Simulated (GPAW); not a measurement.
# FeCo (Wairauite): optical spectrum from first principles, part 2 of 2

Aim: the dielectric function of FeCo (Wairauite), and the optical constants that follow from it.

GPAW 26.7.0; DFT, PBE, plane-wave PAW (GPAW data sets), scalar-relativistic, RPA, optical limit.

So far. Step 2 (Ground state): There are states at the Fermi level within the smearing, so the occupations stay smeared and the carriers get a Drude term.

**4. Dielectric function, RPA**

Transitions between filled and empty bands, summed over the zone, give the optical response, so mesh, band count and broadening shape it.

The induced potential is part of this response.

This step: DFT, PBE, plane-wave PAW (GPAW data sets), scalar-relativistic, RPA, optical limit (GPAW 26.7.0).

df.py

```python
from gpaw.response.df import DielectricFunction

df = DielectricFunction('full.gpw', frequencies={'type': 'nonlinear', 'domega0': 0.03, 'omega2': 8},
                        ecut=50,
                        eta=0.1,
                        nbands=24,
                        rate=0.03,
                        txt='df.txt')
for direction in ['x']:
    df.get_dielectric_function(xc='RPA', direction=direction, filename=f'df_{direction}.csv')
```

Started as:

```
OMP_NUM_THREADS=1 python df.py
```

Output:

```text
Using integrator: PointIntegrator
NonLinearFrequencyDescriptor(from 0.000 to 41.107 eV, 439 points)
Nonperiodic BCs:  [False False False]
Using integrator: PointIntegrator
NonLinearFrequencyDescriptor(from 0.000 to 41.107 eV, 439 points)
Nonperiodic BCs:  [False False False]
Using integrator: PointIntegrator

Calculating chi0 body with:
    Ground state adapter containing:
    Number of spins: 2
    Number of kpoints: 4096
    Number of irreducible kpoints: 165
    Number of completely occupied states: 4
    Number of partially occupied states: 12

    Linear response parametrization:
    q_c: [0.0, 0.0, 0.0]
    Number of frequency points: 439
    Planewave cutoff: 50.0
    Number of bands: 24
    Number of planewaves: 19
    Broadening (eta): 0.1

Integrating chi0 body.

Symmetries of q_c:
    Direct symmetries (Uq -> q): 48
    Indirect symmetries (TUq -> q): 0
In total 48 allowed symmetries.

165 groups of equivalent kpoints. 95.9716796875% reduction.

Integral kind: spectral function

Calculating chi0 optical extensions with:
    Ground state adapter containing:
    Number of spins: 2
    Number of kpoints: 4096
    Number of irreducible kpoints: 165
    Number of completely occupied states: 4
    Number of partially occupied states: 12

    Linear response parametrization:
    Number of frequency points: 439
    Planewave cutoff: 50.0
    Number of bands: 24
    Number of planewaves: 19
    Broadening (eta): 0.1
Integrating chi0 head and wings.

Symmetries of q_c:
    Direct symmetries (Uq -> q): 48
    Indirect symmetries (TUq -> q): 0
In total 48 allowed symmetries.

165 groups of equivalent kpoints. 95.9716796875% reduction.

Integral kind: spectral function wings

Calculating drude chi0 with:
    Number of frequency points:439
    Plasma frequency decay rate: 0.03 eV

    Ground state adapter containing:
    Number of spins: 2
    Number of kpoints: 4096
    Number of irreducible kpoints: 165
    Number of completely occupied states: 4
    Number of partially occupied states: 12

Symmetries of q_c:
    Direct symmetries (Uq -> q): 48
    Indirect symmetries (TUq -> q): 0
In total 48 allowed symmetries.

165 groups of equivalent kpoints. 95.9716796875% reduction.

Integral kind: intraband
Plasma frequency:
[[5.16+0.j 0.  +0.j 0.  +0.j]
 [0.  +0.j 5.16+0.j 0.  +0.j]
 [0.  +0.j 0.  +0.j 5.16+0.j]]
```

Wall time 14 s (1 thread of Arm Neoverse V2, shared host); peak memory 0.26 GiB.

Some rows of df_x.csv (energy; Re and Im without local fields; Re and Im with them):

```text
0.000000, 29981.380932, 0.000000, 29980.447209, 0.000000
0.555532, -80.389592, 25.739313, -80.673092, 25.676795
1.143969, -9.359801, 20.251634, -9.405145, 20.177217
1.768324, 2.359421, 19.729133, 2.206626, 19.655645
2.431988, 0.598498, 23.591945, 0.566593, 23.301168
3.138794, -7.849917, 13.259056, -7.770264, 13.159412
3.893091, -6.384983, 6.800572, -6.376004, 6.782204
4.699832, -3.139683, 3.613922, -3.153947, 3.601255
5.564682, -1.092612, 3.459883, -1.129730, 3.443123
6.494155, -1.116901, 5.852982, -1.131139, 5.788666
7.495775, -1.325905, 2.309043, -1.344027, 2.276991
8.578281, -0.081287, 2.370731, -0.107286, 2.338162
9.751884, -0.111624, 2.749344, -0.106360, 2.707043
11.028587, -0.111938, 2.160417, -0.109091, 2.133994
12.422601, -0.221191, 1.850286, -0.224458, 1.836815
13.950874, -0.161353, 1.275362, -0.172406, 1.268993
15.633783, 0.086378, 0.986929, 0.073297, 0.984771
17.496047, 0.406589, 0.811579, 0.382319, 0.818413
19.567954, 0.454052, 1.093483, 0.404443, 1.127469
21.887015, 0.371263, 0.770600, 0.269176, 0.805025
24.500258, 0.885444, 0.384097, 0.617241, 0.421262
```

The Im ε, E ∥ x has structure finer than the step of the table below, so its rows give means over 0.5 eV, whole bins alone (the curve runs from 0.305 to 25.3 eV). Peaks (eV: height): 0.94: 27.5, 2.55: 23.8.

Sum at mesh points, not converged in k. Im ε, E ∥ x against photon energy; means over each step:

photon energy (eV), Im ε, E ∥ x and a bar:
```
      1.0         23 ##############################
      1.5         20 ##########################
      2.0         20 ##########################
      2.5         23 #############################
      3.0         16 ####################
      3.5         10 #############
      4.0          6 ########
      4.5          4 #####
      5.0          4 ####
      5.5          4 ####
      6.0          4 ####
      6.5          5 ######
      7.0          3 ####
      7.5          2 ###
      8.0          2 ##
      8.5          2 ###
      9.0          3 ###
      9.5          3 ###
     10.0          3 ###
     10.5          2 ##
     11.0          2 ##
     11.5          2 ##
     12.0          2 ##
     12.5          2 ##
     13.0          2 ##
     13.5          2 #
     14.0          1 #
     14.5          1 #
     15.0          1 #
     15.5          1 #
     16.0          1 #
     16.5          1 #
     17.0          1 #
     17.5          1 #
     18.0          1 #
     18.5          1 #
     19.0          1 #
     19.5          1 #
     20.0          1 #
     20.5          1 #
     21.0          1 #
     21.5          1 
     22.0          1 
     22.5          1 
     23.0          1 
     23.5          1 
     24.0          0 
     24.5          0 
     25.0          0
```

Values under 1 per cm are given as 1; sum at mesh points, not converged in k. Absorption coefficient, E ∥ x against photon energy:

```tsv
photon energy (eV)	absorption coefficient, E ∥ x (1/cm)
1.01	4.7e5
1.99	6.3e5
3.02	1.1e6
3.98	1.1e6
4.98	8.6e5
6.02	8.1e5
6.99	1.2e6
8.03	7.9e5
9.02	1.0e6
10.03	1.3e6
11.03	1.2e6
12.02	1.3e6
13.00	1.2e6
14.04	1.2e6
14.96	1.2e6
16.03	9.9e5
16.96	1.0e6
18.05	9.6e5
18.97	1.0e6
20.06	1.2e6
20.95	1.3e6
22.02	1.2e6
23.01	9.2e5
24.04	7.3e5
24.97	6.9e5
```

The Im ε, E ∥ x has structure finer than the step of the table below, so its rows give means over 1 eV, whole bins alone (the curve runs from 0.305 to 25.3 eV). Peaks (eV: height): without local fields 0.9: 27.8, 2.5: 24.0; with local fields 0.9: 27.5, 2.5: 23.8.

Sum at mesh points, not converged in k. Table of Im ε, E ∥ x by photon energy; means over each step:

```tsv
photon energy (eV)	without local fields	with local fields
1	22.5	22.4
2	20.9	20.7
3	16.5	16.4
4	6.63	6.61
5	3.84	3.83
6	4.17	4.13
7	3.62	3.58
8	2.29	2.25
9	2.61	2.56
10	2.66	2.62
11	2.18	2.16
12	1.95	1.93
13	1.69	1.67
14	1.33	1.32
15	1.16	1.16
16	0.944	0.943
17	0.882	0.885
18	0.889	0.897
19	0.952	0.972
20	0.970	0.996
21	0.847	0.883
22	0.710	0.742
23	0.533	0.571
24	0.416	0.449
```

Sum at mesh points, not converged in k. The loss function −Im 1/ε at q → 0, E ∥ x by energy loss; read off at these points:

```tsv
energy loss (eV)	loss function −Im 1/ε at q → 0, E ∥ x
0.50	0.00263
1.00	0.0302
1.50	0.0490
2.00	0.0489
2.50	0.0421
3.00	0.0505
3.50	0.0622
4.00	0.0866
4.50	0.122
5.00	0.221
5.50	0.246
6.00	0.289
6.50	0.166
7.00	0.247
7.50	0.328
7.91	0.526
8.00	0.495
8.50	0.412
9.00	0.364
9.50	0.353
10.00	0.368
10.50	0.427
11.00	0.464
11.50	0.458
12.00	0.494
12.50	0.543
13.00	0.590
13.50	0.657
14.00	0.782
14.50	0.822
15.00	0.822
15.50	1.02
15.83	1.08
16.00	1.03
16.50	1.02
17.00	0.981
17.50	1.00
18.00	0.792
18.50	0.899
19.00	0.818
19.50	0.761
20.00	0.888
20.50	0.880
21.00	1.07
21.22	1.16
21.50	1.06
22.00	1.17
22.30	1.35
22.50	1.32
23.00	1.24
23.50	1.26
24.00	1.01
24.50	0.755
25.00	0.723
```

Sum at mesh points, not converged in k. Table of reflectivity at normal incidence, E ∥ x by photon energy; read off at these points:

```tsv
photon energy (eV)	reflectivity at normal incidence, E ∥ x (%)
0.50	94.6
1.00	68.3
1.50	54.0
2.00	53.3
2.50	57.3
2.90	64.5
3.00	63.2
3.50	62.0
4.00	60.9
4.50	55.6
5.00	39.8
5.50	36.5
6.00	26.8
6.50	38.4
6.82	45.1
7.00	40.2
7.50	38.5
8.00	18.9
8.33	24.3
8.50	23.1
9.00	20.6
9.50	21.8
10.00	26.1
10.50	25.1
11.00	21.8
11.50	24.4
12.00	22.4
12.50	22.6
13.00	19.2
13.50	22.8
14.00	20.3
14.50	18.5
15.00	18.9
15.50	16.3
16.00	12.4
16.50	11.8
17.00	10.7
17.50	8.53
18.00	6.90
18.50	8.34
19.00	7.54
19.50	9.54
20.00	9.48
20.50	9.23
21.00	12.0
21.50	8.88
22.00	10.8
22.50	8.97
23.00	7.47
23.50	6.76
24.00	4.55
24.50	2.80
25.00	2.73
```

Optical constants at common wavelengths, from n + ik = √ε:

```tsv
wavelength (nm)	n	k	R (%)	1/α
1064	2.57	3.836	62.5	22 nm
633	3.31	3.147	53.5	16 nm
532	3.43	3.132	53.4	14 nm
450	2.73	3.839	61.9	9.3 nm
308	1.13	2.624	60.4	9.3 nm
248	1.11	1.707	39.8	12 nm
193	1.64	1.782	35.4	8.6 nm
```

In reflection the computed colour is faintly blue: x = 0.301, y = 0.311, luminous reflectivity 54 %.

**5. What came out**

What this shows: At this level (PBE, RPA) FeCo is a metal. The mesh is too coarse to trust the carriers' weight, the reflectivity or the colour to better than tens of per cent. In reflection the computed colour is faintly blue: x = 0.301, y = 0.311, luminous reflectivity 54 %. The carriers' damping of 0.03 eV is typed, not computed; it shapes the response at the lowest energies. The magnetic state comes from one start and need not be the lowest. The curves end at 25 eV, about where the summed bands run out. In this version of GPAW the matrix elements of the optical limit are incomplete, which can lower ε − 1 by up to a tenth where first-row anions or d states rule, and shift it by more in d metals. GPAW's carrier term has the form −ωp²/(ω + i·rate)², which damps like twice the rate and fails at low energy, so the curves leave the lowest energies out. The sum runs over mesh points 0.14 Å⁻¹ apart with no interpolation, so peaks are partly noise of the mesh, and the Drude plasma energy, a sum over the Fermi surface, isn't converged.

[Machine, clock and banner lines and Python warnings are left out of the logs.]

[Logs are printed without paths, hosts, clocks, repeated set-up lines and the standing remarks that a program may print on its own settings, such as how far it seeks lower states.]

[Hosts, paths, dates, database ids (printed as entryN), source tags and the programs' standing remarks are cut or masked in the printed files.]
